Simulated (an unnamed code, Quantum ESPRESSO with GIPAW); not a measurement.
## 7Li and 1H NMR of LiH3O2, calculated

Wanted: NMR shieldings and quadrupolar couplings for each site of LiH3O2.

Main program and level: Quantum ESPRESSO with GIPAW 8.0dev (patched build); DFT, PBEsol, plane-wave PAW (pslibrary 1.0.0 recipes), scalar-relativistic, GIPAW; a patched development version of the program.

**1. The structure**

It takes space group C2/m (No. 12, monoclinic). Conventional cell: a = 7.370 Å, b = 8.260 Å, c = 3.190 Å, α = 90.00°, β = 110.30°, γ = 90.00°. Nearest to O lie 3 H at 0.98 to 1.61 Å and 2 Li at 1.98 Å. O has 2 H at 1.03 Å and 2 Li at 1.96 Å nearest. Li has 4 O at 1.96 to 1.98 Å nearest. Nearest to H lie 1 O at 0.98 Å. Nearest to H lie 1 O at 1.03 Å. Farther neighbours and most contacts between anions are not listed.

The cell is an entry of the Crystallography Open Database; it need not be the form that is stable at ambient conditions.

This structure had its atoms relaxed beforehand (DFT, PBEsol, plane-wave PAW (pslibrary 1.0.0 recipes), Quantum ESPRESSO with GIPAW), starting from the database entry, since shieldings follow bond lengths closely.

**2. Self-consistent run**

GIPAW is a response on top of the ground state, so the wavefunctions come first. Their errors pass straight into the induced current, hence the tight threshold. No empty states are asked for: the response is solved without them. The mesh has a spacing of 0.36 Å⁻¹ at most. The PAW files were made with ld1.x from the pslibrary 1.0.0 recipes, with GIPAW reconstruction switched on.

Contents of scf.in:

```
&control
  calculation = 'scf'
  prefix = 'x'
  outdir = './tmp/'
  pseudo_dir = './'
/
&system
  ibrav = 0
  nat = 12
  ntyp = 3
  ecutwfc = 55
  ecutrho = 330
  nbnd = 18
/
&electrons
  conv_thr = 1.0d-10
  mixing_beta = 0.7
  electron_maxstep = 100
/
ATOMIC_SPECIES
  O 15.999 O.pbesol-n-kjpaw_psl.1.0.0-gipaw.UPF
  Li 6.940 Li.pbesol-sl-kjpaw_psl.1.0.0-gipaw.UPF
  H 1.008 H.pbesol-kjpaw_psl.1.0.0-gipaw.UPF
CELL_PARAMETERS angstrom
  3.68500000 -4.13000000 0.00000000
  3.68500000 4.13000000 0.00000000
  -1.10672473 0.00000000 2.99186570
ATOMIC_POSITIONS crystal
  O 0.71724989 0.71724989 0.61832257
  O 0.28275011 0.28275011 0.38167743
  O 0.20567901 0.79432099 -0.00000000
  O 0.79432099 0.20567901 0.00000000
  Li 0.34459409 0.65540591 0.50000000
  Li 0.65540591 0.34459409 0.50000000
  H 0.73667980 0.73667980 0.32920873
  H 0.26332020 0.26332020 0.67079127
  H 0.24397934 0.98585269 0.14091304
  H 0.01414731 0.75602066 0.85908696
  H 0.75602066 0.01414731 0.85908696
  H 0.98585269 0.24397934 0.14091304
K_POINTS automatic
  4 4 6 0 0 0
```

Run with:

```sh
mpirun -np 4 pw.x -nk 4 -in scf.in > scf.out
```

What it wrote:

```text
using ibrav=0 with symmetry is DISCOURAGED, use correct ibrav instead

     bravais-lattice index     =            0
     lattice parameter (alat)  =      10.4596  a.u.
     unit-cell volume          =     614.5486 (a.u.)^3
     number of atoms/cell      =           12
     number of atomic types    =            3
     number of electrons       =        36.00
     number of Kohn-Sham states=           18
     kinetic-energy cutoff     =      55.0000  Ry
     charge density cutoff     =     330.0000  Ry
     scf convergence threshold =      1.0E-10
     mixing beta               =       0.7000
     number of iterations used =            8  plain     mixing
     Exchange-correlation= SLA-PW-PSX-PSC
                           (   1   4  10   8   0   0   0)
[...]
O                 6.00    15.99900     O ( 1.00)
     Li                3.00     6.94000     Li( 1.00)
     H                 1.00     1.00800     H ( 1.00)

      4 Sym. Ops., with inversion, found
[...]
number of k points=    34
[...]
Dense  grid:    62205 G-vectors     FFT dimensions: (  64,  64,  36)

     Smooth grid:    33849 G-vectors     FFT dimensions: (  50,  50,  30)

     Check: negative core charge=   -0.000005

     Initial potential from superposition of free atoms

     starting charge      35.9903, renormalised to      36.0000
     Starting wfcs are   32 randomized atomic wfcs

     Self-consistent Calculation

     iteration #  1     ecut=    55.00 Ry     beta= 0.70
     Davidson diagonalization with overlap
     ethr =  1.00E-02,  avg # of iterations =  2.0

     total energy              =    -201.11773403 Ry
     estimated scf accuracy    <       1.63683489 Ry

     iteration #  2     ecut=    55.00 Ry     beta= 0.70
     Davidson diagonalization with overlap
     ethr =  4.55E-03,  avg # of iterations =  5.0

     total energy              =    -201.82208390 Ry
     estimated scf accuracy    <       0.62233870 Ry

     iteration #  3     ecut=    55.00 Ry     beta= 0.70
     Davidson diagonalization with overlap
     ethr =  1.73E-03,  avg # of iterations =  3.9

     total energy              =    -201.88345199 Ry
     estimated scf accuracy    <       0.13711817 Ry

[...]
total energy              =    -202.00115756 Ry
[...]
iteration # 39     ecut=    55.00 Ry     beta= 0.70
     Davidson diagonalization with overlap
     ethr =  1.32E-12,  avg # of iterations =  3.0

     total energy              =    -202.00115756 Ry
     estimated scf accuracy    <          1.5E-10 Ry

     iteration # 40     ecut=    55.00 Ry     beta= 0.70
     Davidson diagonalization with overlap
     ethr =  4.21E-13,  avg # of iterations =  6.5

     End of self-consistent calculation
     [one-electron energies left out]

!    total energy              =    -202.00115756 Ry
     total all-electron energy =      -637.450770 Ry
     estimated scf accuracy    <          2.7E-12 Ry

     The total energy is the sum of the following terms:
     one-electron contribution =     -87.08578386 Ry
     hartree contribution      =      56.07939041 Ry
     xc contribution           =     -40.93296174 Ry
     ewald contribution        =     -93.55351254 Ry
     one-center paw contrib.   =     -36.50828982 Ry

     convergence has been achieved in  40 iterations
[...]
JOB DONE.
```

Run time: 58 s. Hardware: 4 MPI ranks of Arm Neoverse V2, shared host; peak memory 0.41 GiB.

It converged in 40 cycles to an estimated accuracy of 3e-12 Ry, on 34 irreducible k-points.

**3. Shieldings**

The job finds the current that a weak uniform field induces (applied as a long wave, q_gipaw) and the field that this current makes at each nucleus. On atoms with p or d valence electrons much of the paramagnetic part arises close to the nucleus, where the PAW partial waves rebuild the true states. pawproj makes the reconstruction use the PAW data sets' own projectors.

Contents of nmr.in:

```
&inputgipaw
  job = 'nmr'
  prefix = 'x'
  tmp_dir = './tmp/'
  restart_mode = 'from_scratch'
  verbosity = 'low'
  q_gipaw = 0.01
  spline_ps = .true.
  conv_threshold = 1.0d-11
  use_nmr_macroscopic_shape = .false.
  pawproj(1) = .true.
  pawproj(2) = .true.
  pawproj(3) = .true.
/
```

Run with:

```sh
mpirun -np 4 gipaw.x -in nmr.in > nmr.out
```

What it wrote:

```text
[banner, memory and clock lines left out]
[a note of our patched build left out]

     Parallelizing q-star over 1 images

     IMPORTANT: XC functional enforced from input :
     Exchange-correlation= PBESOL
                           (   1   4  10   8   0   0   0)
     Any further DFT definition will be discarded
     Please, verify this is what you really want

     Check: negative core charge=   -0.000005
[...]
projs nearly linearly dependent: l=0  n1,n2= 1, 2  s=  0.99970544
[...]
alpha_pv=     82.5448 eV

     spline_ps is .false., expect some extrapolation errors

     q-space interpolation up to    66.00 Rydberg

     GIPAW job: nmr
     NMR macroscopic correction: no
[...]
Computing the magnetic susceptibility     isolve=0    ethr=  0.1000E-10
     Starting from scratch
     k-point #    1 of    34      pool #  1    cpu time:       0.5
[...]
End of magnetic susceptibility calculation

     f-sum rule (1st term):
           -31.7204          0.0000         -0.0018
             0.0000        -31.7066         -0.0000
            -0.0020          0.0000        -31.7247

     f-sum rule (2nd term):
            -0.5891          0.0000          0.0025
            -0.0000         -0.6027          0.0000
             0.0026         -0.0000         -0.5863

     f-sum rule (should be   -32.3080):
           -32.3094          0.0000          0.0007
             0.0000        -32.3093         -0.0000
             0.0006          0.0000        -32.3110

[... susceptibilities left out ...]
     Contributions to the NMR chemical shifts: -------------------------------

     Macroscopic shape contribution in ppm:                    0.00
             0.0000          0.0000          0.0000
             0.0000          0.0000          0.0000
             0.0000          0.0000          0.0000

     Core contribution in ppm:

     Atom  1  O   pos: (  0.831405 -0.000000  0.334226)  core sigma:         270.50
     Atom  2  O   pos: (  0.300173  0.000000  0.206311)  core sigma:         270.50
     Atom  3  O   pos: (  0.665764  0.439222  0.000000)  core sigma:         270.50
     Atom  4  O   pos: (  0.665764 -0.439222  0.000000)  core sigma:         270.50
     Atom  5  Li  pos: (  0.565789  0.231916  0.270268)  core sigma:           0.00
     Atom  6  Li  pos: (  0.565789 -0.231916  0.270268)  core sigma:           0.00
     Atom  7  H   pos: (  0.915085  0.000000  0.177949)  core sigma:           0.00
     Atom  8  H   pos: (  0.216493 -0.000000  0.362587)  core sigma:           0.00
     Atom  9  H   pos: (  0.790603  0.553558  0.076169)  core sigma:           0.00
     Atom 10  H   pos: (  0.340975  0.553558  0.464368)  core sigma:           0.00
     Atom 11  H   pos: (  0.340975 -0.553558  0.464368)  core sigma:           0.00
     Atom 12  H   pos: (  0.790603 -0.553558  0.076169)  core sigma:           0.00

     Bare contribution in ppm:

     Atom  1  O   pos: (  0.831405 -0.000000  0.334226)  bare sigma:          64.53
[...]
Atom  2  O   pos: (  0.300173  0.000000  0.206311)  bare sigma:          64.53
[...]
Atom  3  O   pos: (  0.665764  0.439222  0.000000)  bare sigma:          66.98
[...]
Atom  4  O   pos: (  0.665764 -0.439222  0.000000)  bare sigma:          66.98
[...]
Atom  5  Li  pos: (  0.565789  0.231916  0.270268)  bare sigma:          12.56
[...]
Atom  6  Li  pos: (  0.565789 -0.231916  0.270268)  bare sigma:          12.56
[...]
Atom  7  H   pos: (  0.915085  0.000000  0.177949)  bare sigma:          20.86
[...]
Atom  8  H   pos: (  0.216493 -0.000000  0.362587)  bare sigma:          20.86
[...]
Atom  9  H   pos: (  0.790603  0.553558  0.076169)  bare sigma:          11.77
[...]
Atom 10  H   pos: (  0.340975  0.553558  0.464368)  bare sigma:          11.77
[...]
Atom 11  H   pos: (  0.340975 -0.553558  0.464368)  bare sigma:          11.77
[...]
Atom 12  H   pos: (  0.790603 -0.553558  0.076169)  bare sigma:          11.77
[...]
Diamagnetic contribution in ppm:

     Atom  1  O   pos: (  0.831405 -0.000000  0.334226)  dia sigma:          17.75
[...]
Atom  2  O   pos: (  0.300173  0.000000  0.206311)  dia sigma:          17.75
[...]
Atom  3  O   pos: (  0.665764  0.439222  0.000000)  dia sigma:          18.15
[...]
Atom  4  O   pos: (  0.665764 -0.439222  0.000000)  dia sigma:          18.15
[...]
Atom  5  Li  pos: (  0.565789  0.231916  0.270268)  dia sigma:          69.21
[...]
Atom  6  Li  pos: (  0.565789 -0.231916  0.270268)  dia sigma:          69.21
[...]
Atom  7  H   pos: (  0.915085  0.000000  0.177949)  dia sigma:           1.02
[...]
Atom  8  H   pos: (  0.216493 -0.000000  0.362587)  dia sigma:           1.02
[...]
Atom  9  H   pos: (  0.790603  0.553558  0.076169)  dia sigma:           0.88
[...]
Atom  3  O   pos: (  0.665764  0.439222  0.000000)  para sigma:          81.90
[...]
Atom  4  O   pos: (  0.665764 -0.439222  0.000000)  para sigma:          81.90
[...]
Atom  5  Li  pos: (  0.565789  0.231916  0.270268)  para sigma:          -2.35
[...]
Atom  6  Li  pos: (  0.565789 -0.231916  0.270268)  para sigma:          -2.35
[...]
Atom  7  H   pos: (  0.915085  0.000000  0.177949)  para sigma:           0.00
[...]
Atom  8  H   pos: (  0.216493 -0.000000  0.362587)  para sigma:           0.00
[...]
Atom  9  H   pos: (  0.790603  0.553558  0.076169)  para sigma:           0.00
[...]
Atom 10  H   pos: (  0.340975  0.553558  0.464368)  para sigma:           0.00
[...]
Atom 11  H   pos: (  0.340975 -0.553558  0.464368)  para sigma:           0.00
[...]
Atom 12  H   pos: (  0.790603 -0.553558  0.076169)  para sigma:           0.00
[...]
Paramagnetic US occ-occ contribution in ppm:

     Atom  1  O   pos: (  0.831405 -0.000000  0.334226)  para_oo sigma:          -0.55
[...]
Atom  2  O   pos: (  0.300173  0.000000  0.206311)  para_oo sigma:          -0.55
[...]
Atom  3  O   pos: (  0.665764  0.439222  0.000000)  para_oo sigma:          -0.47
[...]
Atom  4  O   pos: (  0.665764 -0.439222  0.000000)  para_oo sigma:          -0.47
[...]
Atom  5  Li  pos: (  0.565789  0.231916  0.270268)  para_oo sigma:          -0.01
[...]
Atom  6  Li  pos: (  0.565789 -0.231916  0.270268)  para_oo sigma:          -0.01
[...]
Atom  7  H   pos: (  0.915085  0.000000  0.177949)  para_oo sigma:           0.00
[...]
Atom  8  H   pos: (  0.216493 -0.000000  0.362587)  para_oo sigma:           0.00
[...]
Atom  9  H   pos: (  0.790603  0.553558  0.076169)  para_oo sigma:           0.00
[...]
Atom 10  H   pos: (  0.340975  0.553558  0.464368)  para_oo sigma:           0.00
[...]
Atom 11  H   pos: (  0.340975 -0.553558  0.464368)  para_oo sigma:           0.00
[...]
Atom 12  H   pos: (  0.790603 -0.553558  0.076169)  para_oo sigma:           0.00
[...]
Paramagnetic US L_R Q_R contribution in ppm:

     Atom  1  O   pos: (  0.831405 -0.000000  0.334226)  para_lq sigma:        -210.07
[...]
Atom  2  O   pos: (  0.300173  0.000000  0.206311)  para_lq sigma:        -210.07
[...]
Atom  3  O   pos: (  0.665764  0.439222  0.000000)  para_lq sigma:        -202.40
[...]
Atom  4  O   pos: (  0.665764 -0.439222  0.000000)  para_lq sigma:        -202.40
[...]
Atom  5  Li  pos: (  0.565789  0.231916  0.270268)  para_lq sigma:          -0.22
[...]
Atom  6  Li  pos: (  0.565789 -0.231916  0.270268)  para_lq sigma:          -0.22
[...]
Atom  7  H   pos: (  0.915085  0.000000  0.177949)  para_lq sigma:           0.00
[...]
Atom  8  H   pos: (  0.216493 -0.000000  0.362587)  para_lq sigma:           0.00
[...]
Atom  9  H   pos: (  0.790603  0.553558  0.076169)  para_lq sigma:           0.00
[...]
Atom 10  H   pos: (  0.340975  0.553558  0.464368)  para_lq sigma:           0.00
[...]
Atom 11  H   pos: (  0.340975 -0.553558  0.464368)  para_lq sigma:           0.00
[...]
Atom 12  H   pos: (  0.790603 -0.553558  0.076169)  para_lq sigma:           0.00
[...]
Total NMR chemical shifts in ppm: ---------------------------------------
     (adopting the Simpson convention for anisotropy and asymmetry)-----------

     Atom  1  O   pos: (  0.831405 -0.000000  0.334226)  Total sigma:         228.85
           226.1563         -0.0000         19.1609
            -0.0000        226.1654         -0.0000
            22.3484         -0.0000        234.2407

     O       1    anisotropy:     33.73    eta:    0.7609
[...]
Atom  2  O   pos: (  0.300173  0.000000  0.206311)  Total sigma:         228.85
[... its tensor is left out ...]
     Atom  3  O   pos: (  0.665764  0.439222  0.000000)  Total sigma:         234.65
           250.1110         -0.0000         33.0071
            -0.0000        228.9364          0.0000
            33.7916          0.0000        224.9036

     O       3    anisotropy:     57.83    eta:    0.7036
[...]
Atom  4  O   pos: (  0.665764 -0.439222  0.000000)  Total sigma:         234.65
[... its tensor is left out ...]
     Atom  5  Li  pos: (  0.565789  0.231916  0.270268)  Total sigma:          79.21
            78.9776         -0.0000         -1.3945
            -0.0000         80.9477          0.0000
            -1.1517         -0.0000         77.6939

     Li      5    anisotropy:     -3.44    eta:    0.5166
[...]
Atom  6  Li  pos: (  0.565789 -0.231916  0.270268)  Total sigma:          79.21
[... its tensor is left out ...]
     Atom  7  H   pos: (  0.915085  0.000000  0.177949)  Total sigma:          21.88
            18.9643          0.0000         -6.9642
             0.0000         15.6677         -0.0000
            -6.5571         -0.0000         31.0005

     H       7    anisotropy:     18.23    eta:    0.0217
[...]
Atom  8  H   pos: (  0.216493 -0.000000  0.362587)  Total sigma:          21.88
[... its tensor is left out ...]
     Atom  9  H   pos: (  0.790603  0.553558  0.076169)  Total sigma:          12.65
            16.0023         13.2066         11.0536
            13.8014         14.3886          9.6126
            10.4378          8.7165          7.5581

     H       9    anisotropy:     34.69    eta:    0.0736
[...]
Atom 10  H   pos: (  0.340975  0.553558  0.464368)  Total sigma:          12.65
[... its tensor is left out ...]
     Atom 11  H   pos: (  0.340975 -0.553558  0.464368)  Total sigma:          12.65
[... its tensor is left out ...]
     Atom 12  H   pos: (  0.790603 -0.553558  0.076169)  Total sigma:          12.65
[... its tensor is left out ...]
```

It took 7 min on 4 MPI ranks; peak memory 0.33 GiB; 28 min of CPU time.

The f-sum rule is met to 0.0030 of 32.3 (0.009 %). Converged shieldings require that this miss be small, but a small miss does not prove them.

From the symmetric part of each tensor, with principal values σ11 ≤ σ22 ≤ σ33: σ_iso is their mean, the span is σ33 − σ11 and the skew 3(σ_iso − σ22)/span. (gipaw.x prints an anisotropy in another convention.)

| site | atom no. | atoms in cell | σ_iso (ppm) | span (ppm) | skew |
| --- | --- | --- | --- | --- | --- |
| O(1) | 1 | 2 | 228.9 | 42.3 | 0.19 |
| O(2) | 3 | 2 | 234.7 | 71.4 | 0.24 |
| Li | 5 | 2 | 79.21 | 4.04 | -0.41 |
| H(1) | 7 | 2 | 21.88 | 18.37 | 0.97 |
| H(2) | 9 | 4 | 12.65 | 35.54 | 0.90 |

The macroscopic shape term is switched off. For a spherical sample the valence susceptibility of this run would add about 7 ppm to every site, a rough estimate, since the susceptibility converges slowly and lacks part of the PAW terms. Differences within the crystal don't depend on it, but shieldings of different compounds can't be compared to better than a few ppm without it.

In this run the largest span is that of O(2) (site symmetry 2), with principal values 201.8, 228.9 and 273.2 ppm. On H(1) the most shielded direction lies 4° off its short bond to O.

[end of part 1 of 2]

[Banner, clock, file and message-heading lines were taken out of the pw.x and gipaw.x logs.]

[Logs are printed without paths, hosts, clocks, repeated set-up lines and the standing remarks that a program may print on its own settings, such as how far it seeks lower states.]

[Hosts, paths, dates, database ids (printed as entryN), source tags and the programs' standing remarks are cut or masked in the printed files.]

[Where no reference line passes its bar on scatter, no shift is given, so a measured shift of this compound may stand uncompared.]
